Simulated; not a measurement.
# Collinear magnetic orders of CeIn3, part 2 of 2

A self-consistent run ends on one state, which hangs on the start. Several orders of CeIn3 are therefore started and their energies compared.

Plane-wave spin-polarised DFT; first run at PBE with U = 6 eV on Ce f; each input names its own settings.

So far, largest site moment (μB): step 2 (start 1: ferro +) 0.999; step 3 (order 2, typed as antiferro q=(1/2,1/2,1/2) +−) 1.00.

In doubt: a part-filled 4f shell, where there is one, can sit in one of many states (steps 4, 5, 6, 7), so energies may not be the lowest and differences between runs may mislead; couplings from runs with rigid moments are approximate, which bears on exchange couplings and what follows from them; derivatives with an open 4f shell can jump between states (in some of the runs), which bears on exchange couplings and what follows from them.

## 4. Run 3 (antiferro q=(0,1/2,1/2) +−)

Level of this step: PBE with U = 6 eV on Ce f; plane-wave spin-polarised DFT, collinear, default PAW files, self-consistent single point.

A self-consistent run from these starting moments shows which magnetic state they lead to.

To compare like with like, the orbital state of the lowest run so far is carried over.

The cell is doubled to 8 atoms to hold this order.

This run holds the same structure in another cell (a 9.381 → 4.691 Å, b 6.634 → 9.381 Å, α 60.0 → 45.0°, β 45.0 → 90.0°, γ 45.0 → 90.0°).

input.yaml

```yaml
crystal:
  lattice:
    - [4.69074, 0.0, 0.0]
    - [0.0, 9.38148, 0.0]
    - [0.0, 4.69074, 4.69074]
  atoms:
    - { symbol: Ce, position: [0.0, 0.0, 0.0], spin: 1.0 }
    - { symbol: Ce, position: [0.0, 0.5, 0.0], spin: -1.0 }
    - { symbol: In, position: [0.0, 0.0, 0.5] }
    - { symbol: In, position: [0.0, 0.5, 0.5] }
    - { symbol: In, position: [0.5, 0.75, 0.5] }
    - { symbol: In, position: [0.5, 0.25, 0.5] }
    - { symbol: In, position: [0.5, 0.25, 0.0] }
    - { symbol: In, position: [0.5, 0.75, 0.0] }
magnetization:
  spin_polarized: true
kpoints:
  mp_grid: { grid: [8, 4, 8] }
hamiltonian:
  xc: pbe
  hubbard:
    occupation_matrices:
      a0_more:
        matrix:
          - [0.0029, 0.0, 0.0, -0.0001, 0.0, 0.0, 0.0]
          - [0.0, 0.0043, 0.0, 0.0, 0.0, 0.001, 0.0]
          - [0.0, 0.0, 0.6179, 0.0, 0.0, 0.0, -0.4763]
          - [-0.0001, 0.0, 0.0, 0.005, 0.0, 0.0, 0.0]
          - [0.0, 0.0, 0.0, 0.0, 0.003, 0.0, 0.0]
          - [0.0, 0.001, 0.0, 0.0, 0.0, 0.0036, 0.0]
          - [0.0, 0.0, -0.4763, 0.0, 0.0, 0.0, 0.3719]
      a0_less:
        matrix:
          - [0.0026, 0.0, 0.0, 0.0, 0.0, 0.0, 0.0]
          - [0.0, 0.0037, 0.0, 0.0, 0.0, 0.0008, 0.0]
          - [0.0, 0.0, 0.0033, 0.0, 0.0, 0.0, -0.0004]
          - [0.0, 0.0, 0.0, 0.0044, 0.0, 0.0, 0.0]
          - [0.0, 0.0, 0.0, 0.0, 0.0028, 0.0, 0.0]
          - [0.0, 0.0008, 0.0, 0.0, 0.0, 0.0033, 0.0]
          - [0.0, 0.0, -0.0004, 0.0, 0.0, 0.0, 0.0031]
    sites:
      - { site: 0, l: f, u_eff: 6.0, starting_ns: [{ spin: up, occupation_matrix: a0_more }, { spin: down, occupation_matrix: a0_less }] }
      - { site: 1, l: f, u_eff: 6.0, starting_ns: [{ spin: up, occupation_matrix: a0_less }, { spin: down, occupation_matrix: a0_more }] }
scf:
  occupations: { method: fermi_dirac, width: 0.1 }
  lower_state_search: "off"
checkpoint:
  write: ground.run
  compress: false
  write_wavefunctions: false
  write_every: 100000
```

The run is started by

```console
$ dft run input.yaml --threads 2 --pin off --max-ram 5120MiB --backend cpu --events-out ev --progress --plain --runs-dir out
```

Numbers of over 12 decimals in the logs are rounded to 6 here.

Log:

```text
[...]
Crystal: 8 atoms, lattice volume = 206.421 Å³
Basis set: ecut = 420 eV, 4007 PW (Γ)
Bands: 63, of which v1, the nominal top of the filled ones, is band 51 counted from 1 (50 counted from 0)
Symmetry: 8 space group operations
k-points: 65 of 256
[...]
Starting moments: Σ|m| = 2 μB on 2 of 8 sites
[...]
k-point 1 ↑: bands = [... 47 lower, 10.8959, 11.3271, 11.3385, 11.6928, 13.2413, 13.6791, 13.7790, 13.8958, ... 15 higher]
  k-point 2 ↑: bands = [... 47 lower, 10.7773, 10.9497, 12.1041, 12.1737, 12.6637, 12.8512, 13.0872, 13.5551, ... 15 higher]
  k-point 64 ↓: bands = [... 47 lower, 10.3818, 10.9276, 10.9697, 10.9721, 12.2061, 12.7353, 13.1598, 14.2721, ... 15 higher]
Occupation matrices written to <dir>
[key lines of the parts left out:]
SCF converged after 13 iterations (11 of them on 63 bands)
Magnetization: 0.0000 μB (51.0000 up, 51.0000 down)
Free energy (F): -46740.546612 eV
Fermi energy:    12.072316 eV
```

Elapsed: 2.9 min, on 2 threads of Arm Neoverse N1, shared host; peak memory 1.7 GiB; 5.7 min of CPU time.

Site moment by atom:

```csv
atom,site moment (μB)
Ce1,1.01
Ce2,-1.01
In3,0.00
In4,0.00
In5,0.00
In6,0.00
In7,0.00
In8,0.00
```

The run ends antiferromagnetic, with moments up to 1.01 μB, 0.151 meV an atom below the first run in free energy.

## 5. Start 4: antiferro q=(0,0,1/2) +−

The shells start from the occupation matrices of the lowest run so far, in the hope that the orders share one orbital state.

The cell is doubled to 8 atoms to hold this order.

This run holds the same structure in another cell (b 9.381 → 4.691 Å, c 6.634 → 9.381 Å, α 45.0 → 90.0°).

input.yaml

```yaml
crystal:
  lattice:
    - [4.69074, 0.0, 0.0]
    - [0.0, 4.69074, 0.0]
    - [0.0, 0.0, 9.38148]
  atoms:
    - { symbol: Ce, position: [0.0, 0.0, 0.0], spin: 1.0 }
    - { symbol: Ce, position: [0.0, 0.0, 0.5], spin: -1.0 }
    - { symbol: In, position: [0.0, 0.5, 0.25] }
    - { symbol: In, position: [0.0, 0.5, 0.75] }
    - { symbol: In, position: [0.5, 0.0, 0.25] }
    - { symbol: In, position: [0.5, 0.0, 0.75] }
    - { symbol: In, position: [0.5, 0.5, 0.0] }
    - { symbol: In, position: [0.5, 0.5, 0.5] }
magnetization:
  spin_polarized: true
kpoints:
  mp_grid: { grid: [8, 8, 4] }
hamiltonian:
  xc: pbe
  hubbard:
    occupation_matrices:
      a0_more:
        matrix:
          - [0.0029, 0.0, 0.0, 0.0, 0.0, 0.0, 0.0]
          - [0.0, 0.0043, 0.0, 0.0, 0.0, 0.001, 0.0]
          - [0.0, 0.0, 0.6176, 0.0, 0.0, 0.0, -0.4764]
          - [0.0, 0.0, 0.0, 0.0051, 0.0, 0.0, 0.0]
          - [0.0, 0.0, 0.0, 0.0, 0.003, 0.0, 0.0]
          - [0.0, 0.001, 0.0, 0.0, 0.0, 0.0036, 0.0]
          - [0.0, 0.0, -0.4764, 0.0, 0.0, 0.0, 0.3723]
      a0_less:
        matrix:
          - [0.0026, 0.0, 0.0, 0.0, 0.0, 0.0, 0.0]
          - [0.0, 0.0037, 0.0, 0.0, 0.0, 0.0009, 0.0]
          - [0.0, 0.0, 0.0032, 0.0, 0.0, 0.0, -0.0005]
          - [0.0, 0.0, 0.0, 0.0043, 0.0, 0.0, 0.0]
          - [0.0, 0.0, 0.0, 0.0, 0.0028, 0.0, 0.0]
          - [0.0, 0.0009, 0.0, 0.0, 0.0, 0.0033, 0.0]
          - [0.0, 0.0, -0.0005, 0.0, 0.0, 0.0, 0.0031]
    sites:
      - { site: 0, l: f, u_eff: 6.0, starting_ns: [{ spin: up, occupation_matrix: a0_more }, { spin: down, occupation_matrix: a0_less }] }
      - { site: 1, l: f, u_eff: 6.0, starting_ns: [{ spin: up, occupation_matrix: a0_less }, { spin: down, occupation_matrix: a0_more }] }
scf:
  occupations: { method: fermi_dirac, width: 0.1 }
  lower_state_search: "off"
checkpoint:
  write: ground.run
  compress: false
  write_wavefunctions: false
  write_every: 100000
```

Log:

```text
[...]
Crystal: 8 atoms, lattice volume = 206.421 Å³
Basis set: ecut = 420 eV, 4047 PW (Γ)
Bands: 63, of which v1, the nominal top of the filled ones, is band 51 counted from 1 (50 counted from 0)
Symmetry: 8 space group operations
k-points: 75 of 256
[...]
Starting moments: Σ|m| = 2 μB on 2 of 8 sites
[...]
k-point 1 ↑: bands = [... 47 lower, 10.8920, 10.8965, 11.3266, 11.5751, 13.1020, 13.6308, 13.7110, 13.7805, ... 15 higher]
  k-point 2 ↑: bands = [... 47 lower, 10.7678, 10.7977, 12.0726, 12.1371, 12.6655, 12.6658, 13.5407, 13.5695, ... 15 higher]
  k-point 74 ↓: bands = [... 47 lower, 10.3775, 10.3945, 10.9489, 10.9589, 10.9696, 10.9836, 14.9044, 14.9454, ... 15 higher]
Occupation matrices written to <dir>
[key lines of the parts left out:]
SCF converged after 13 iterations (11 of them on 63 bands)
Magnetization: 0.0000 μB (51.0000 up, 51.0000 down)
Free energy (F): -46740.546211 eV
Fermi energy:    12.071820 eV
```

It took 2.5 min on 2 threads; peak memory 1.8 GiB; 4.9 min of CPU time.

The run ends antiferromagnetic, with moments up to 1.01 μB, 0.101 meV an atom below the first run in free energy.

## 6. Order 5, typed as ferro +

An open shell under U can end in several orbital states, so this order is run again from the occupation matrices of the lowest run so far.

Changes to input.yaml since step 5:

```diff
@@ -4,12 +4,8 @@
     - [0.0, 4.69074, 0.0]
-    - [0.0, 0.0, 9.38148]
+    - [0.0, 0.0, 4.69074]
   atoms:
     - { symbol: Ce, position: [0.0, 0.0, 0.0], spin: 1.0 }
-    - { symbol: Ce, position: [0.0, 0.0, 0.5], spin: -1.0 }
-    - { symbol: In, position: [0.0, 0.5, 0.25] }
-    - { symbol: In, position: [0.0, 0.5, 0.75] }
-    - { symbol: In, position: [0.5, 0.0, 0.25] }
-    - { symbol: In, position: [0.5, 0.0, 0.75] }
+    - { symbol: In, position: [0.0, 0.5, 0.5] }
+    - { symbol: In, position: [0.5, 0.0, 0.5] }
     - { symbol: In, position: [0.5, 0.5, 0.0] }
-    - { symbol: In, position: [0.5, 0.5, 0.5] }
 magnetization:
@@ -17,3 +13,3 @@
 kpoints:
-  mp_grid: { grid: [8, 8, 4] }
+  mp_grid: { grid: [8, 8, 8] }
 hamiltonian:
@@ -42,3 +38,2 @@
       - { site: 0, l: f, u_eff: 6.0, starting_ns: [{ spin: up, occupation_matrix: a0_more }, { spin: down, occupation_matrix: a0_less }] }
-      - { site: 1, l: f, u_eff: 6.0, starting_ns: [{ spin: up, occupation_matrix: a0_less }, { spin: down, occupation_matrix: a0_more }] }
 scf:
```

Log:

```text
[...]
Crystal: 4 atoms, lattice volume = 103.211 Å³
Basis set: ecut = 420 eV, 2007 PW (Γ)
Bands: 32, of which v1, the nominal top of the filled ones, is band 26 counted from 1 (25 counted from 0)
Symmetry: 8 space group operations
k-points: 125 of 512
[...]
Starting moments: Σ|m| = 1 μB on 1 of 4 sites
[...]
k-point 1 ↑: bands = [... 22 lower, 9.1128, 10.8839, 10.8853, 11.3107, 13.7626, 13.8461, 13.8702, 14.0780, ... 6 higher]
  k-point 2 ↑: bands = [... 22 lower, 9.4009, 10.7526, 10.7611, 12.0774, 12.6472, 13.5375, 13.7128, 14.1028, ... 6 higher]
  k-point 124 ↓: bands = [... 22 lower, 8.5875, 10.5780, 10.5780, 10.5810, 15.2687, 15.4899, 15.5567, 15.7279, ... 6 higher]
Occupation matrices written to <dir>
[key lines of the parts left out:]
SCF converged after 12 iterations (10 of them on 32 bands)
Magnetization: 1.0185 μB (26.0093 up, 24.9907 down)
Free energy (F): -23370.272702 eV
Fermi energy:    12.073298 eV
```

Elapsed: 1.8 min, on 2 threads; peak memory 1 GiB; 3.5 min of CPU time.

The run ends ferromagnetic, with moments up to 0.999 μB.

It ends on the same state as the earlier run of this order.

## 7. Run 6 (antiferro q=(1/2,1/2,1/2) +−)

An open shell under U can end in several orbital states, so this order is run again from the occupation matrices of the lowest run so far.

Changes to input.yaml since step 6:

```diff
@@ -2,9 +2,13 @@
   lattice:
-    - [4.69074, 0.0, 0.0]
-    - [0.0, 4.69074, 0.0]
-    - [0.0, 0.0, 4.69074]
+    - [9.38148, 0.0, 0.0]
+    - [4.69074, 4.69074, 0.0]
+    - [4.69074, 0.0, 4.69074]
   atoms:
     - { symbol: Ce, position: [0.0, 0.0, 0.0], spin: 1.0 }
+    - { symbol: Ce, position: [0.5, 0.0, 0.0], spin: -1.0 }
+    - { symbol: In, position: [0.5, 0.5, 0.5] }
     - { symbol: In, position: [0.0, 0.5, 0.5] }
+    - { symbol: In, position: [0.0, 0.0, 0.5] }
     - { symbol: In, position: [0.5, 0.0, 0.5] }
+    - { symbol: In, position: [0.0, 0.5, 0.0] }
     - { symbol: In, position: [0.5, 0.5, 0.0] }
@@ -13,3 +17,3 @@
 kpoints:
-  mp_grid: { grid: [8, 8, 8] }
+  mp_grid: { grid: [4, 8, 8] }
 hamiltonian:
@@ -38,2 +42,3 @@
       - { site: 0, l: f, u_eff: 6.0, starting_ns: [{ spin: up, occupation_matrix: a0_more }, { spin: down, occupation_matrix: a0_less }] }
+      - { site: 1, l: f, u_eff: 6.0, starting_ns: [{ spin: up, occupation_matrix: a0_less }, { spin: down, occupation_matrix: a0_more }] }
 scf:
```

Log:

```text
[...]
Crystal: 8 atoms, lattice volume = 206.421 Å³
Basis set: ecut = 420 eV, 4015 PW (Γ)
Bands: 63, of which v1, the nominal top of the filled ones, is band 51 counted from 1 (50 counted from 0)
Symmetry: 8 space group operations
k-points: 63 of 256
[...]
Starting moments: Σ|m| = 2 μB on 2 of 8 sites
[...]
k-point 1 ↑: bands = [... 47 lower, 10.6655, 10.6658, 10.8931, 10.8977, 11.3276, 13.7787, 13.8860, 13.9114, ... 15 higher]
  k-point 2 ↑: bands = [... 47 lower, 10.7637, 10.7717, 10.9599, 10.9763, 12.1049, 12.6648, 13.5548, 13.6927, ... 15 higher]
  k-point 62 ↓: bands = [... 47 lower, 10.9012, 11.0016, 12.1737, 12.2326, 12.7313, 12.8620, 13.0456, 13.1144, ... 15 higher]
Occupation matrices written to <dir>
[key lines of the parts left out:]
SCF converged after 13 iterations (11 of them on 63 bands)
Magnetization: 0.0000 μB (51.0000 up, 51.0000 down)
Free energy (F): -46740.544559 eV
Fermi energy:    12.072976 eV
```

The job ended after 2.7 min (2 threads; peak memory 1.7 GiB).

The run ends antiferromagnetic, with moments up to 1.00 μB, 0.106 meV an atom above the first run in free energy.

It ends on the same state as the earlier run of this order.

## 8. Ranking

Lowest of the starts tried; no proof of the ground state. Ranking, by row:

```csv
typed order,final state,order kept,energy over the lowest (meV an atom),energy (meV a magnetic atom),largest moment (μB),net moment (μB a cell),atoms
"antiferro q=(0,1/2,1/2) +-",antiferromagnetic,yes,0,0,1.011,0,8
"antiferro q=(0,0,1/2) +-",antiferromagnetic,yes,0.05,0.201,1.006,0,8
ferro +,ferromagnetic,yes,0.151,0.604,0.999,1.019,4
"antiferro q=(1/2,1/2,1/2) +-",antiferromagnetic,yes,0.257,1.027,1.003,0,8
```

## 9. Against a Heisenberg model

Couplings from a run on the lowest state (rigid moments), the nearest shells, then any above a tenth of the largest J:

```csv
pair,distance (Å),mean J (meV),range within the shell (meV)
Ce–Ce,4.69,0.0271,0.036
Ce–Ce,6.63,-0.0362,0.063
Ce–Ce,8.12,0.0162,0
Ce–Ce,9.38,-2.0e-5,0.0087
```

With E = −Σ J e·e over ordered pairs, summed pair by pair out to 10.49 Å, the orders cost (meV a magnetic atom):

```csv
typed order,self-consistent,from the couplings
"antiferro q=(0,1/2,1/2) +-",0.0,0.0
"antiferro q=(0,0,1/2) +-",0.2,0.1
ferro +,0.6,0.1
"antiferro q=(1/2,1/2,1/2) +-",1.0,0.8
```

## 10. What came out

| Item | Value |
| --- | --- |
| lowest state found | antiferromagnetic (typed antiferro q=(0,1/2,1/2) +−) |
| largest site moment in that state | 1.01 μB |
| net moment a cell in that state | 0 μB |
| next state | antiferromagnetic, 0.201 meV a magnetic atom higher |

In words: Of the runs that finished, the antiferromagnetic state from the start «antiferro q=(0,1/2,1/2) +−» lies lowest, with moments up to 1.01 μB, 0.20 meV a magnetic atom below the next, another antiferromagnetic state. The two lowest states lie so close that the mesh, the functional or spin–orbit coupling could swap them. The moments on Ce change by no more than 2 % between the orders, so they keep their size. A coupling run on the lowest state with moments reads a negative rotation (-0.79 meV a cell at q = (-0.50, 0.00, -0.50) of its cell, a point of a coarse mesh), so another order, collinear or not, may lie lower; for orders in the ranking the self-consistent energies outweigh this reading. The couplings rank the orders as the self-consistent runs do; the largest miss is 0.474 meV, on an order at 0.604 meV.

**Limits.** Only free energies at a smearing of 0.1 eV are compared; with states at the Fermi level the differences shift at zero width. Only 4 distinct end states were reached, which is no proof of the ground state: further patterns and wavevectors are not in the ranking. Computed site moments are spin alone, inside a sphere; measured ones hold the orbital part as well. The cell is a database entry; whether it is the phase that this substance takes at low temperature was not checked, so the results belong to this structure alone. The program's own search for lower states was off in the run that this rests on. Compounds of Ce, Sm and Yb can be of mixed valence; a U then imposes a local moment that the real crystal need not have. Open f shells have many stationary orbital fillings and no spin–orbit coupling acts here, so the state need not be the lowest and spin-only moments miss the orbital part.

Computed beside measured:

```
        quantity  measured  PBE with U = 6 eV on Ce f
moment (Ce) (μB)       0.5            1.01 (+102.1 %)
```

Measured values from arxiv:cond-mat/0302487 (2003).

**Verdict.** The moment is off by +102.1 %. No cell relaxation is part of this session.

[Logs and program files are shortened in this print: banners, set-up blocks, solver, clock and traceback lines can be left out without a mark of their own.]

[Logs are printed without paths, hosts, clocks, repeated set-up lines and the standing remarks that a program may print on its own settings, such as how far it seeks lower states.]

[Hosts, paths, dates, database ids (printed as entryN), source tags and the programs' standing remarks are cut or masked in the printed files.]

[Where a cell is said to come from a database of computed structures, the database is the Materials Project.]
